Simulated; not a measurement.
# GeSb2Te4 (R3m): G0W0 against the exchange fraction of its start

How do the start's gap and the G0W0 gap of GeSb2Te4 (R3m) follow the exact-exchange fraction?

Program: an electronic-structure code. Level of theory: G0W0 on a series of starts, plane waves, PAW. Results are calculated unless marked as measured.

**1. Set-up**

It takes space group R3m (No. 160, trigonal). The conventional cell has a = 4.309 Å, b = 4.309 Å, c = 41.691 Å, α = 90.00°, β = 90.00°, γ = 120.00°. Ge has 6 Te at 2.86 to 3.32 Å nearest. Nearest to Sb lie 6 Te at 3.02 to 3.21 Å. Nearest to Sb lie 6 Te at 3.03 to 3.16 Å. Nearest to Te lie 3 Ge at 2.86 Å. Nearest to Te lie 3 Sb at 3.02 Å. Nearest to Te lie 6 Sb at 3.16 to 3.21 Å. Farther neighbours and most contacts between anions are not listed.

The cell and positions are those that the Materials Project relaxed with its own functionals (PBE, PBE+U or r2SCAN), kept fixed. Spin-orbit coupling is left out unless a step names it.

**2. Start PBE**

Now the one-shot GW correction: screening in the RPA, then the self-energy of the levels asked for. This step takes PAW set soft_1 files.

This step: G0W0 on PBE, plane waves, PAW; PAW set soft_1.

The input, input.yaml:

```yaml
crystal:
  lattice:
    - [2.1547300807, 1.2440339921, 13.8970814052]
    - [-2.1547300807, 1.2440339921, 13.8970814052]
    - [0.0, -2.4880679842, 13.8970814052]
  atoms:
    - { symbol: Ge, position: [0.570457, 0.570457, 0.570457] }
    - { symbol: Sb, position: [0.426528, 0.426528, 0.426528] }
    - { symbol: Sb, position: [0.997988, 0.997988, 0.997988] }
    - { symbol: Te, position: [0.86977, 0.86977, 0.86977] }
    - { symbol: Te, position: [0.134165, 0.134165, 0.134165] }
    - { symbol: Te, position: [0.71137, 0.71137, 0.71137] }
    - { symbol: Te, position: [0.289721, 0.289721, 0.289721] }
kpoints:
  mp_grid: { grid: [4, 4, 4] }
hamiltonian:
  xc: pbe
  pseudopotentials: { kind: paw, paw: { folder: soft_1 } }
scf:
  occupations: { method: fixed }
gw:
  n_empty_bands: 932
  ecut_chi: 150.0
  qp_bands: [v2, c2]
  qp_kpoints: band_edges
  screening: { model: contour_deformation }
```

The run is started by

```sh
$ dft run input.yaml --threads 2 --pin off --max-ram 92160MiB --backend cuda --events-out ev --progress --plain --runs-dir out --devices 1 --max-vram 13GiB
```

Numbers of over 12 decimals in the logs are rounded to 6 here.

The log of the run:

```text
GPUs: using 1 of 1 available (devices: 1).
Engine: dft, x86_64-unknown-linux-gnu
Pseudopotentials: kind: paw
Pseudopotential: Ge, paw, valence charge 14, recommended cutoff 420 eV (normal), soft_1/Ge.paw
Pseudopotential: Sb, paw, valence charge 15, recommended cutoff 420 eV (normal), soft_1/Sb.paw
Pseudopotential: Te, paw, valence charge 16, recommended cutoff 420 eV (normal), soft_1/Te.paw
Functional definition: PBE
  parameter kappa = 0.804
  parameter beta = 0.066725
  exchange = pbe_x(kappa = kappa, mu = beta*pi^2/3)
  correlation = pbe_c(beta = beta)
device memory: the entry about to start is reckoned to put 4.2 GiB on a device that reports 56.0 GiB free (of which the cap on the GPU budget leaves the run 13.0 GiB)
GPU FFT provider: cuFFT
GPU libraries: cuBLAS 13.8.2, cuFFT 12.4.0, cuSOLVER 12.3.4
Crystal: 7 atoms, lattice volume = 223.512 Å³
Basis set: ecut = 420 eV, 4337 PW (Γ)
Bands: 65, of which v1, the nominal top of the filled ones, is band 54 counted from 1 (53 counted from 0)
Symmetry: 6 space group operations
Space group: R3m (ITA 160), of the structure as read, at distance tolerance 6.1e-5 Å
k-points: 13 of 64 (time reversal used)
Non-local potential: Ge, projectors of the file, l = 0: 2, l = 1: 2, l = 2: 3, l = 3: 1
Non-local potential: Sb, projectors of the file, l = 0: 2, l = 1: 2, l = 2: 2, l = 3: 1
Non-local potential: Te, projectors of the file, l = 0: 2, l = 1: 2, l = 2: 2, l = 3: 1
PAW form: soft (Blöchl's): semilocal exchange-correlation on the pseudo side does not see the compensation charge
PAW one-centre angular grid: Ge, 590 points (default); XC on 64 Gauss nodes
PAW one-centre angular grid: Sb, 590 points (default); XC on 64 Gauss nodes
PAW one-centre angular grid: Te, 590 points (default); XC on 64 Gauss nodes
Initial density: superposition of atomic densities (chi_scale 0.1, normalization cell, long waves kept (reshape's long-wave potential 0.10 eV rms))
Initial wavefunctions: pseudopotential atomic-orbital guess
GPU buffer pool allocated for 884736 grid points (all kernels)
GPU transforms: local potential and band sums: pruned to the plane-wave sphere, on 96×96×96
Functional: x = pbe(κ = 0.804, μ = 0.219515), c = pbe(β = 0.066725)
SCF iter   1: F=—  HF=-45185.349752 eV  |F-HF|=—  |Δ(HF+E_count)|=         —  Δρ=1.49e-2  dr2=1.91e0  ethr=3.10e-3  ⟨swp⟩=5.0  Hψ=2753  notcnv=0  defer=109
preconditioner: auto → Resta (q_TF=auto, 2.417 Å⁻¹)  ε∞=4.5  [insulator: Δε(μ)=0.449 eV  Ē_g=8.183 eV  n_scr=58 (ndim 8)  ℏωp=15.3 eV  f_vac=0.008  ε∞_Penn≈4.5]
SCF iter   2: F=—  HF=-45185.197010 eV  |F-HF|=—  |Δ(HF+E_count)|=   1.53e-1  Δρ=8.87e-3  dr2=5.55e-1  ethr=1.77e-3  ⟨swp⟩=2.7  Hψ=1037  notcnv=0  defer=107
SCF iter   3: F=—  HF=-45185.164235 eV  |F-HF|=—  |Δ(HF+E_count)|=   3.28e-2  Δρ=5.59e-3  dr2=1.45e-1  ethr=5.14e-4  ⟨swp⟩=2.8  Hψ=980  notcnv=0  defer=114
SCF iter   4: F=—  HF=-45185.158458 eV  |F-HF|=—  |Δ(HF+E_count)|=   5.78e-3  Δρ=2.13e-3  dr2=1.39e-2  ethr=1.34e-4  ⟨swp⟩=2.2  Hψ=924  notcnv=0  defer=117
SCF iter   5: F=—  HF=-45185.159994 eV  |F-HF|=—  |Δ(HF+E_count)|=   1.54e-3  Δρ=6.62e-4  dr2=8.33e-3  ethr=1.28e-5  ⟨swp⟩=2.8  Hψ=1001  notcnv=0  defer=117
SCF iter   6: F=—  HF=-45185.159724 eV  |F-HF|=—  |Δ(HF+E_count)|=   2.70e-4  Δρ=2.65e-4  dr2=2.66e-4  ethr=7.72e-6  ⟨swp⟩=2.0  Hψ=857  notcnv=0  defer=117
SCF iter   7: F=—  HF=-45185.159884 eV  |F-HF|=—  |Δ(HF+E_count)|=   1.60e-4  Δρ=1.05e-4  dr2=3.97e-5  ethr=2.46e-7  ⟨swp⟩=2.0  Hψ=1109  notcnv=0  defer=107
SCF iter   8: F=—  HF=-45185.159923 eV  |F-HF|=—  |Δ(HF+E_count)|=   3.92e-5  Δρ=4.14e-5  dr2=5.32e-6  ethr=3.67e-8  ⟨swp⟩=2.0  Hψ=1158  notcnv=0  defer=57
SCF iter   9: F=—  HF=-45185.159928 eV  |F-HF|=—  |Δ(HF+E_count)|=   4.59e-6  Δρ=1.46e-5  dr2=5.62e-7  ethr=4.92e-9  ⟨swp⟩=2.0  Hψ=1218  notcnv=0  defer=59
[...]
Harris-Foulkes:  -45185.159929 eV  (|F-HF|=1.02e-7)
Internal energy: -45185.159929 eV  (E = F + TS)
E sigma→0 (E₀):  -45185.159929 eV
Fermi energy:    8.787930 eV
--- Per-component energies (eV) ---
  E_band       = -1568.085043
  E_kinetic    = 1099.004704
  E_local      = -12150.322224  (includes V_loc(G=0)·N_el)
  E_nonlocal   = 1250.495456
  E_hartree    = 5725.120671
  E_xc         = -759.049314
  E_vxc        = -653.205903  (∫ρ·V_xc dr)
  E_paw        = -29771.062102  (= ΣΔE_a)
  E_vpaw       = -2564.295253  (= ΣTr[D̂ρ^β])
  E_aug_tail   = 0.000646  (compensation charges beyond the density's cutoff)
  E_ewald      = -10579.347766
  E_smearing   = -0.000000  (= −TS)
  E_closure    = 0.000000  (closes the sum)
  Σ components = -45185.159929   (vs F -45185.159929, Δ=0.00e0)
--- Band table (eV; the first three rows and the last of 13) ---
  k-point 0: bands = [... 50 lower, 7.5097, 7.5097, 7.8538, 8.7055, 9.2994, 9.2994, 9.3196, 10.1213, ... 7 higher]
  k-point 1: bands = [... 50 lower, 7.1409, 7.5153, 8.0116, 8.2396, 9.7485, 9.7993, 10.1642, 10.7113, ... 7 higher]
  k-point 2: bands = [... 50 lower, 7.0901, 7.2406, 7.4883, 7.7816, 9.5347, 9.7710, 10.0037, 10.6713, ... 7 higher]
  k-point 12: bands = [... 50 lower, 7.6283, 7.6283, 7.6347, 8.7879, 9.1943, 9.1943, 9.2575, 10.2489, ... 7 higher]
--- G₀W₀: contour deformation, 8 samples at zero and on the imaginary axis and 1 off it, 64 q-points, 932 empty bands' worth ---
  eigenvalues of the whole cell's RPA ε∞ on this k-mesh (on a slab, of 1 + 4πα/V) = 41.3404, 41.3404, 41.9913; static W/v taken at q = 0 is 0.026320
  bands read: the sum over 986 bands ends inside a degenerate multiplet in 1 slot, whose members it reads at an even weight; the widest, k=0: bands 986 to 987 (counted from 1) at 1/2 each
  gw.qp_kpoints: band_edges: 11 of 13 stored k-points solved, in 1 pass; an edge of the gap read off the rows below is read off those points alone
    valence top: of the k-points left out ik 4 came nearest to being solved in a further pass, in band 54 (counted from 1, as in the quasiparticle table): it holds the edge there only if its correction is more favourable than any solved in that band by at least 0.729 eV; those differ by 0.136 eV
    conduction bottom: of the k-points left out ik 4 came nearest to being solved in a further pass, in band 55 (counted from 1, as in the quasiparticle table): it holds the edge there only if its correction is more favourable than any solved in that band by at least 0.771 eV; those differ by 0.020 eV
  `?` marks the rows in doubt; gw_qp.tsv's column doubts and the gw_qp event give each row's grounds
    ik  band        ε_KS         Σx   Σc(E_QP)       V_xc       Z   E_QP_lin       E_QP  E_QP is
     0    53      7.8538   -14.2681    -0.0211   -14.0202  0.7452     7.5824     7.5848  root
     0    54      8.7055   -13.0969    -0.6084   -13.4337  0.7411     8.4302     8.4338  root
     0    55      9.2994   -10.1583    -3.0745   -13.0530  0.7337     9.1208     9.1196  root
     0    56      9.2994   -10.1583    -3.0745   -13.0530  0.7337     9.1208     9.1196  root
     1    53      8.0116   -14.2011     0.3180   -13.5435  0.7265     7.6644     7.6721  root
     1    54      8.2396   -13.7105     0.1922   -13.1934  0.7232     7.9073     7.9148  root
     1    55      9.7485   -10.7132    -3.1663   -13.7074  0.7271     9.5772     9.5764  root
     1    56      9.7993   -10.4243    -3.2155   -13.4734  0.7285     9.6340     9.6329  root
     2    53      7.4883   -14.2113     0.7922   -13.0652  0.7136     7.1276     7.1344  root
     2    54      7.7816   -14.0980     0.2527   -13.4969  0.7302     7.4246     7.4332  root
     2    55      9.5347    -9.3491    -3.0316   -12.1953  0.7531     9.3494     9.3492  root
     2    56      9.7710    -9.8876    -3.3243   -13.0284  0.7235     9.5898     9.5874  root
     3    53      7.7720   -14.1273     0.5974   -13.1877  0.7192     7.4220     7.4297  root
     3    54      8.3665   -14.5085     0.1687   -13.9995  0.7281     8.0193     8.0262  root
[...]
6    53      7.4659   -15.1557     1.0711   -13.6625  0.7195     7.0442     7.0438  root ?
[...]
9    53      7.3617   -15.0833     1.1632   -13.5286  0.7134     6.9475     6.9703  root ?
[...]
11    56      9.7447    -9.6277    -3.2485   -12.7200  0.7454     9.5892     9.5885  root
    12    53      7.6347   -14.6963     0.3759   -14.0153  0.7287     7.3241     7.3296  root
    12    54      8.7879   -12.5753    -0.9509   -13.2939  0.7457     8.5539     8.5557  root
    12    55      9.1943   -10.0003    -3.0259   -12.8477  0.7381     9.0167     9.0158  root
    12    56      9.1943   -10.0003    -3.0259   -12.8477  0.7381     9.0167     9.0158  root
[key lines of the parts left out:]
SCF converged after 10 iterations
Free energy (F): -45185.159929 eV
```

The job ended after 5.8 min (1 × NVIDIA H100 80GB HBM3 (shared by 6 runs) with 2 threads of AMD EPYC 7R13 (Zen 3), shared host; peak memory 4.2 GiB; 9 min of CPU time).

Numbers from this step:

```yaml
bands_summed: 986
rpa_eps_infinity_on_this_mesh_eigenvalues: 41.34, 41.34, 41.99
plane_waves_in_the_screening_matrix: 975
q_points_in_the_mesh: 64
g0w0_gap_on_the_mesh: 0.4457 eV
k_of_the_valence_top: -0.5, -0.5, -0.5
k_of_the_conduction_bottom: 0, -0.5, -0.5
starting_gap_on_the_mesh: 0.3831 eV
z_at_the_valence_top: 0.7457
z_at_the_conduction_bottom: 0.7534
least_direct_g0w0_gap_on_the_computed_points: 0.4601 eV
```

The gap on the mesh goes from 0.38 eV to 0.45 eV, a correction of +0.06 eV. Between the two edge states, bare exchange in place of the xc potential would open the gap by 1.99 eV, and correlation takes back 1.93 eV.

**3. Start PBE with 15 % exact exchange**

The share of exact exchange in the start is moved, to follow start and result together. These starts are built on PBE, whatever the semilocal base run was.

This step: G0W0 on PBE with a share 0.15 of exact exchange, plane waves, PAW; PAW set soft_1.

input.yaml: that of step 2 with these lines changed.

```diff
@@ -16,3 +16,3 @@
 hamiltonian:
-  xc: pbe
+  xc: { exchange: pbe, correlation: pbe, exx: { coeff: 0.15 } }
   pseudopotentials: { kind: paw, paw: { folder: soft_1 } }
```

The log of the run:

```text
GPUs: using 1 of 1 available (devices: 1).
[...]
davidson cushion auto → on  (no smearing: the cushion is to keep the highest requested band from converging to the state above it; pin scf.eigensolver.cushion to override)
[...]
GPU FFT provider: cuFFT
GPU libraries: cuBLAS 13.8.2, cuFFT 12.4.0, cuSOLVER 12.3.4
Crystal: 7 atoms, lattice volume = 223.512 Å³
Basis set: ecut = 420 eV, 4337 PW (Γ)
Bands: 65, of which v1, the nominal top of the filled ones, is band 54 counted from 1 (53 counted from 0)
Symmetry: 6 space group operations
[...]
k-points: 13 of 64 (time reversal used)
[...]
GPU buffer pool allocated for 884736 grid points (all kernels)
[...]
SCF iter   1: F=—  HF=-45185.168034 eV  |F-HF|=—  |Δ(HF+E_count)|=         —  Δρ=1.46e-2  dr2=1.89e0  ethr=1.00e-1  ⟨swp⟩=8.4  Hψ=2370  notcnv=0
[...]
0    53      7.6026   -14.2749    -0.0774   -14.2805  0.7669     7.5308     7.5307  root
     0    54      8.5188   -13.3048    -0.5343   -13.7154  0.7692     8.3949     8.3951  root
     0    55      9.4607   -10.9900    -2.6574   -13.3330  0.7669     9.1477     9.1464  root
     0    56      9.4689    -9.9736    -3.0645   -12.7246  0.7631     9.1573     9.1554  root
     1    53      7.6833   -14.2989     0.3029   -13.8872  0.7575     7.5745     7.5745  root
     1    54      7.9603   -13.7886     0.1821   -13.4944  0.7542     7.8478     7.8483  root
     1    55      9.9638   -10.4848    -3.1752   -13.3409  0.7587     9.6477     9.6447  root
     1    56     10.0056   -10.2417    -3.1829   -13.1075  0.7584     9.6909     9.6885  root
[...]
12    53      7.3082   -14.7354     0.3110   -14.3499  0.7613     7.2336     7.2339  root
    12    54      8.6464   -12.7665    -0.8911   -13.5537  0.7735     8.5425     8.5427  root
    12    55      9.3594   -11.4607    -2.3441   -13.4727  0.7691     9.0282     9.0272  root
    12    56      9.3619    -9.8309    -3.0232   -12.5439  0.7661     9.0534     9.0518  root
[key lines of the parts left out:]
Free energy (F): -45198.022521 eV
Fermi energy:    8.646449 eV
```

Run time: 9 min. Hardware: 1 × NVIDIA H100 80GB HBM3 (shared by 6 runs) with 2 threads; peak memory 4.9 GiB; 13 min of CPU time.

Numbers from this step:

| Property | Result |
| --- | --- |
| bands summed | 986 |
| RPA ε∞ on this mesh (eigenvalues) | 26.32, 27.84, 27.84 |
| plane waves in the screening matrix | 975 |
| q-points in the mesh | 64 |
| G0W0 gap on the mesh | 0.4845 eV |
| k of the valence top | -0.5, -0.5, -0.5 |
| k of the conduction bottom | -0.5, -0.5, -0.5 |
| starting gap on the mesh | 0.7129 eV |
| Z at the valence top | 0.7735 |
| Z at the conduction bottom | 0.7691 |
| least direct G0W0 gap on the computed points | 0.4845 eV |

Against the run with 4×4×4 mesh, 932 empty bands, screening to 150 eV, PAW set soft_1 files on PBE, the gap moves by +0.04 eV, while the start moved by +0.33 eV.

**4. Start PBE with 35 % exact exchange**

This step: G0W0 on PBE with a share 0.35 of exact exchange, plane waves, PAW; PAW set soft_1.

input.yaml: that of step 3 with these lines changed.

```diff
@@ -16,3 +16,3 @@
 hamiltonian:
-  xc: { exchange: pbe, correlation: pbe, exx: { coeff: 0.15 } }
+  xc: { exchange: pbe, correlation: pbe, exx: { coeff: 0.35 } }
   pseudopotentials: { kind: paw, paw: { folder: soft_1 } }
```

The log of the run:

```text
GPUs: using 1 of 1 available (devices: 1).
[...]
GPU FFT provider: cuFFT
GPU libraries: cuBLAS 13.8.2, cuFFT 12.4.0, cuSOLVER 12.3.4
Crystal: 7 atoms, lattice volume = 223.512 Å³
Basis set: ecut = 420 eV, 4337 PW (Γ)
Bands: 65, of which v1, the nominal top of the filled ones, is band 54 counted from 1 (53 counted from 0)
Symmetry: 6 space group operations
[...]
k-points: 13 of 64 (time reversal used)
[...]
1    55     10.2853   -10.1523    -3.1897   -12.7894  0.7925     9.7369     9.7328  root
     1    56     10.3028   -10.0071    -3.1348   -12.6019  0.7902     9.7665     9.7628  root
[...]
12    53      6.8707   -14.8047     0.2612   -14.8103  0.7895     7.1368     7.1376  root
    12    54      8.4174   -13.5981    -0.4983   -14.2357  0.7996     8.5565     8.5567  root
    12    55      9.5485   -10.4465    -2.7062   -12.6673  0.8010     9.0649     9.0630  root
    12    56      9.6135    -9.6140    -3.0052   -12.1133  0.7950     9.1105     9.1076  root
[key lines of the parts left out:]
Free energy (F): -45215.436168 eV
Fermi energy:    8.417354 eV
```

It took 8 min on 1 × NVIDIA H100 80GB HBM3 (shared by 6 runs) with 2 threads; peak memory 4.9 GiB.

Numbers from this step:

* bands summed: 986
* RPA ε∞ on this mesh (eigenvalues): 16.14, 18.93, 18.93
* plane waves in the screening matrix: 975
* G0W0 gap on the mesh: 0.5063 eV
* k of the valence top: -0.5, -0.5, -0.5
* k of the conduction bottom: -0.5, -0.5, -0.5
* starting gap on the mesh: 1.131 eV
* least direct G0W0 gap on the computed points: 0.5063 eV

Against the run with 4×4×4 mesh, 932 empty bands, screening to 150 eV, PAW set soft_1 files on PBE with 15 % exact exchange, the gap moves by +0.02 eV, while the start moved by +0.42 eV.

[end of part 1 of 2]

[Paths, hosts, dates, memory and timing lines, banners, echoed tables and standing remarks are left out of the program output.]

[Logs are printed without paths, hosts, clocks, repeated set-up lines and the standing remarks that a program may print on its own settings, such as how far it seeks lower states.]

[Runs of the session that timed out or met a known fault of the program may be left out.]

[Cells called generated may have been cut or substituted from an entry of the Crystallography Open Database or the Materials Project.]

[Hosts, paths, dates, database ids (printed as entryN), source tags and the programs' standing remarks are cut or masked in the printed files.]
